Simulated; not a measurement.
## V_O (+1) in a 432-atom cell of SiO2 (P3_121)

Aim: the structure, spin and electronic states of V_O in SiO2 (P3_121) with charge +1. The model is a cell of 432 host atoms with 1 O taken out.

Calculated with an electronic-structure code; plane-wave PAW DFT, PBEsol; relaxation and single points of a defect supercell at fixed charge in a uniform background.

Most raw output is cut from this account.

### Step 1. The starting structure

The cell holds 431 atoms: 144 Si and 287 O. Cell: a = 17.142 Å, b = 17.142 Å, c = 21.765 Å, α = 90.0°, β = 90.0°, γ = 120.0°. It derives from SiO2 (space group P3_121). Nearest the centre at fractional (0.407, 0.520, 0.530): Si57 at 1.62 Å, Si171 at 1.62 Å, O54 at 2.63 Å, O74 at 2.64 Å, O182 at 2.64 Å, O185 at 2.65 Å, O38 at 2.67 Å, O178 at 2.67 Å. The cell carries charge +1.

Screening for the image-charge correction: ε∞ = (2.49, 2.49, 2.52), ε0 = (4.63, 4.63, 4.85), computed on the host (DFPT, PBEsol).

The cell's shortest repeat is 17.1 Å.

The run is spin-polarised, with the moment locked to 1 μB.

### Step 2. Geometry, PBEsol

Each atom starts 0.04 Å or so off its site in a random direction. Forces are taken at the zone centre alone. The cell holds 1 electron fewer than the neutral one, with a uniform background that keeps it neutral on the whole. The electron count is odd, so at least one spin is unpaired; this run locks the moment at 1 μB.

File qp1_M1.relax/input.yaml:

```yaml
crystal:
  lattice:
    - [7.4226206, 4.285452, 0.0]
    - [-7.4226206, 4.285452, 0.0]
    - [0.0, 0.0, 5.44132167]
  atoms:
    - { symbol: Si, position: [0.01981, 0.509905, 0.0] }
    - { symbol: Si, position: [0.353143, 0.176572, 0.0] }
    - { symbol: Si, position: [0.686477, 0.843238, 0.0] }
    - { symbol: Si, position: [0.156762, 0.313523, 0.666667] }
    - { symbol: Si, position: [0.490095, 0.98019, 0.666667] }
    - { symbol: Si, position: [0.823428, 0.646857, 0.666667] }
    - { symbol: Si, position: [0.156762, 0.843238, 0.333333] }
    - { symbol: Si, position: [0.490095, 0.509905, 0.333333] }
[... 15 atom lines left out ...]
    - { symbol: O, position: [0.959441, 0.185964, 0.547945] }
    - { symbol: O, position: [0.147369, 0.440144, 0.881278] }
    - { symbol: O, position: [0.480703, 0.10681, 0.881278] }
    - { symbol: O, position: [0.814036, 0.773477, 0.881278] }
  supercell: [2, 2, 4]
  defects: [{ vacancy: 176 }]
total_charge: 1
basis:
  ecutwfc: 420
  xc_grid: 2
hamiltonian:
  xc: pbesol
  pseudopotentials: { kind: paw, paw: { folder: soft_1 }, xc_functional: pbe }
kpoints:
  mp_grid: { grid: [1, 1, 1] }
magnetization:
  spin_polarized: true
  initial_magnetization: 1
  spin_locking: { lock_magnetization: hard }
scf:
  occupations: { method: fixed }
  max_iter: 80
output:
  forces: true
  charged_corrections:
    epsilon: [2.49, 2.49, 2.52]
    static_epsilon: [4.63, 4.63, 4.85]
    defect_position: [0.407018, 0.52028, 0.52968]
relax:
  f_tol: 0.02
  max_steps: 60
  random_displacement: { amplitude: 0.04, seed: 7542 }
checkpoint:
  write: "../qp1_M1.relax.run"
  compress: false
  write_wavefunctions: true
  write_every: 100000
```

Command:

```
$ dft run input.yaml --threads 32 --pin off --max-ram 84787MiB --backend cuda --events-out ev --progress --plain --runs-dir out --max-vram 78GiB
```

Run time: 50 s. Hardware: 1 × NVIDIA GB200 with 32 threads of Arm Neoverse V2, shared host; peak memory 9.4 GiB.

Relaxation path:

| step | energy less that of the first step (eV) | largest force component (eV/Å) |
| --- | --- | --- |
| 1 | 0.0000 | 3.4615 |
| 2 | -6.3961 | 2.0877 |
| 3 | -11.2928 | 0.3812 |
| 4 | -11.3568 | 0.2070 |
| 5 | -11.3756 | 0.1655 |
| 6 | -11.3869 | 0.0927 |
| 7 | -11.3918 | 0.1069 |
| 8 | -11.3903 | 0.0604 |
| 9 | -11.3936 | 0.0580 |
| 10 | -11.3943 | 0.0203 |
| 11 | -11.3943 | 0.0065 |

Relaxation step 8 was tried and not accepted.

The atoms that moved most (Å, from the sites as typed, ahead of the random displacement):

| atom | dx | dy | dz | length |
| --- | --- | --- | --- | --- |
| O182 | 0.258 | -0.281 | -0.343 | 0.513 |
| O390 | 0.082 | -0.231 | 0.175 | 0.301 |
| O38 | -0.097 | 0.161 | 0.134 | 0.231 |
| O185 | 0.139 | -0.067 | -0.123 | 0.197 |
| O288 | 0.095 | -0.107 | -0.102 | 0.176 |
| O178 | 0.100 | -0.119 | -0.066 | 0.169 |
| O50 | -0.105 | 0.083 | 0.075 | 0.154 |
| O402 | -0.013 | -0.124 | -0.086 | 0.152 |

The largest force component ends at 0.0065 eV/Å, within the tolerance of 0.02 eV/Å. The energy fell by 11.39 eV, counted from the randomly displaced start.

The atoms nearest to the centre after the run:

| atom | distance (Å) |
| --- | --- |
| Si171 | 1.518 |
| Si57 | 1.635 |
| O182 | 2.212 |
| O38 | 2.484 |
| O185 | 2.511 |
| O54 | 2.514 |
| O178 | 2.579 |
| O74 | 2.643 |

### Step 3. Single point

File qp1_M1.gamma/input.yaml:

```yaml
crystal:
  checkpoint: "../qp1_M1.relax.run"
  host: checkpoint
total_charge: 1
basis:
  ecutwfc: 420
  xc_grid: 2
hamiltonian:
  xc: pbesol
  pseudopotentials: { kind: paw, paw: { folder: soft_1 }, xc_functional: pbe }
kpoints:
  mp_grid: { grid: [1, 1, 1] }
magnetization:
  spin_polarized: true
  initial_magnetization: 1
  spin_locking: { lock_magnetization: hard }
scf:
  occupations: { method: fixed }
  max_iter: 80
output:
  forces: true
  charged_corrections:
    epsilon: [2.49, 2.49, 2.52]
    static_epsilon: [4.63, 4.63, 4.85]
    defect_position: [0.407018, 0.52028, 0.52968]
  eigenvalues: true
checkpoint:
  read: "../qp1_M1.relax.run"
  write: "../qp1_M1.gamma.run"
  compress: false
  write_wavefunctions: false
  write_every: 100000
```

The job ended after 6.4 s (1 × NVIDIA GB200 with 32 threads; peak memory 5.1 GiB).

The largest moments in the atoms' spheres: O38 0.05, O178 0.05, O74 0.04, O182 0.04, Si57 0.03, O185 0.03 μB.

### Step 4. Single point on the relaxed structure

The energy is taken again at one point at (¼, ¼, ¼), on the same structure. This run also reports how far each state near the gap is spread, and the spin density at the nuclei.

The sampling is now one point at (¼, ¼, ¼).

qp1_M1.quarter/input.yaml, as its differences from qp1_M1.gamma/input.yaml of step 3:

```diff
@@ -11,3 +11,3 @@
 kpoints:
-  mp_grid: { grid: [1, 1, 1] }
+  mp_grid: { grid: [1, 1, 1], shift: [0.25, 0.25, 0.25] }
 magnetization:
@@ -26,5 +26,7 @@
   eigenvalues: true
+  eigenstates: { localisation: true }
+  efg: {}
 checkpoint:
   read: "../qp1_M1.relax.run"
-  write: "../qp1_M1.gamma.run"
+  write: "../qp1_M1.quarter.run"
   compress: false
```

The job ended after 37 s (1 × NVIDIA GB200 with 32 threads; peak memory 7.4 GiB; 12 min of CPU time).

Under PBEsol at one point at (¼, ¼, ¼) the largest force component on this structure is 0.01 eV/Å.

From eigenstates.tsv, first k-point; energies on the run's zero. The participation number counts the atoms that a state is spread over, of 431; bands count from 0.

| spin | band | energy (eV) | occupation | participation | largest share on | share |
| --- | --- | --- | --- | --- | --- | --- |
| down | 1142 | 2.253 | 1.00 | 111.1 | O24 | 0.03 |
| down | 1143 | 2.259 | 1.00 | 116.8 | O338 | 0.02 |
| down | 1144 | 2.264 | 1.00 | 107.6 | O344 | 0.03 |
| down | 1145 | 2.264 | 1.00 | 106.8 | O415 | 0.02 |
| down | 1146 | 2.268 | 1.00 | 123.0 | O238 | 0.02 |
| down | 1147 | 2.271 | 1.00 | 100.9 | O306 | 0.03 |
| down | 1148 | 3.691 | 0.00 | 5.6 | Si57 | 0.29 |
| down | 1149 | 8.039 | 0.00 | 11.7 | Si57 | 0.19 |
| down | 1150 | 8.284 | 0.00 | 172.3 | Si57 | 0.04 |
| down | 1151 | 8.514 | 0.00 | 261.6 | O159 | 0.01 |
| down | 1152 | 8.534 | 0.00 | 295.0 | O72 | 0.01 |
| up | 1143 | 2.258 | 1.00 | 115.9 | O338 | 0.02 |
| up | 1144 | 2.263 | 1.00 | 108.6 | O344 | 0.02 |
| up | 1145 | 2.264 | 1.00 | 107.9 | O415 | 0.02 |
| up | 1146 | 2.268 | 1.00 | 122.5 | O238 | 0.02 |
| up | 1147 | 2.271 | 1.00 | 100.9 | O306 | 0.03 |
| up | 1148 | 2.476 | 1.00 | 7.8 | Si57 | 0.23 |
| up | 1149 | 7.370 | 0.00 | 5.7 | Si171 | 0.29 |
| up | 1150 | 8.245 | 0.00 | 345.0 | Si171 | 0.01 |
| up | 1151 | 8.495 | 0.00 | 228.3 | Si171 | 0.01 |
| up | 1152 | 8.522 | 0.00 | 285.3 | O72 | 0.01 |
| up | 1153 | 8.540 | 0.00 | 280.3 | Si171 | 0.01 |

Under PBEsol at one point at (¼, ¼, ¼), the highest filled state is spin up, spread over 8 of 431 atoms, and the lowest empty one, 1.21 eV above it, is spin down, spread over 6 of 431 atoms.

The largest moments in the atoms' spheres: O38 0.05, O178 0.05, O74 0.04, O182 0.04, Si57 0.03, O185 0.03 μB.

Isotropic hyperfine couplings from the contact spin densities (Fermi contact term with core polarisation, no dipolar part), the largest:

| atom | isotope | distance from the centre (Å) | contact spin density (e/Å³) | A (MHz) |
| --- | --- | --- | --- | --- |
| Si57 | 29Si | 1.63 | 2.28 | -300.7 |
| Si171 | 29Si | 1.52 | 1.93 | -254.6 |
| O74 | 17O | 2.64 | 0.553 | -49.7 |
| O54 | 17O | 2.51 | 0.408 | -36.6 |
| O185 | 17O | 2.51 | 0.374 | -33.6 |
| O178 | 17O | 2.58 | 0.360 | -32.4 |
| O182 | 17O | 2.21 | 0.347 | -31.1 |
| O38 | 17O | 2.48 | 0.243 | -21.8 |
| Si62 | 29Si | 4.19 | 0.104 | -13.7 |
| Si33 | 29Si | 4.14 | 0.0830 | -10.9 |

From the caveats of place-levels on the PBEsol run of this state at one point at (¼, ¼, ¼), each cut to its opening words:

- charge +1 (1 μB): how wide its charge is, is not read beside other atoms or cores, and a band state would take no correction
- charge +1 (1 μB): flagged: stability check not made

### Step 5. Outcome

| Quantity | Value |
| --- | --- |
| charge | +1 |
| total moment | 1.00 μB, locked in the input |
| energy gained in the first finished relaxation of this state as set up | 11.39 eV, from the randomly displaced start |
| largest displacement from the ideal sites | 0.51 Å |
| atoms nearest to the centre | Si 1.52, Si 1.63, O 2.21, O 2.48, O 2.51, O 2.51 Å |
| correction by place-levels, image charge and alignment (PBEsol) | 0.21 eV |
| largest moment in an atom's sphere | 0.05 μB on O38, 2.5 Å from the centre; 1 other comes within a tenth of that |
| highest filled state at the first k-point | spin up, spread over 8 of 431 atoms |
| lowest empty state at the first k-point | 1.21 eV above it, spin down, spread over 6 of 431 atoms |
| largest moment in an atom's sphere | 0.05 μB on O38, 2.5 Å from the centre; 1 other comes within a tenth of that |
| largest contact hyperfine coupling | -301 MHz (29Si, Si57) |

What this shows: At charge +1 the cell relaxes by 11.39 eV from its start (a figure that depends in part on that start) in its first finished relaxation; after the last one (PBEsol) atoms stand up to 0.51 Å from the ideal sites; at the first k-point the highest filled state is spread over 8 of 431 atoms and the lowest empty one lies 1.21 eV above it. place-levels (PBEsol) holds charge +1 at 1 μB, and puts (+1/0) at 0.41 eV above the valence top, with a gap of 5.72 eV. The energy fell by 11.394 eV from the randomly displaced start; against the sites as typed, O182 ends farthest off, by 0.51 Å. Limits: one k-point off the zone centre stands for the whole zone; PBEsol makes the gap too small and tends to spread out bound carriers.

[Logs are printed without paths, hosts, clocks, repeated set-up lines and the standing remarks that a program may print on its own settings, such as how far it seeks lower states.]

[Hosts, paths, dates, database ids (printed as entryN), source tags and the programs' standing remarks are cut or masked in the printed files.]

[A defect's name tells the site on which it was built; relaxed atoms can leave that site.]

[For some hosts the program warned that the k-mesh of the response run may be too coarse for force constants and the static dielectric constant; such warnings are not shown here.]
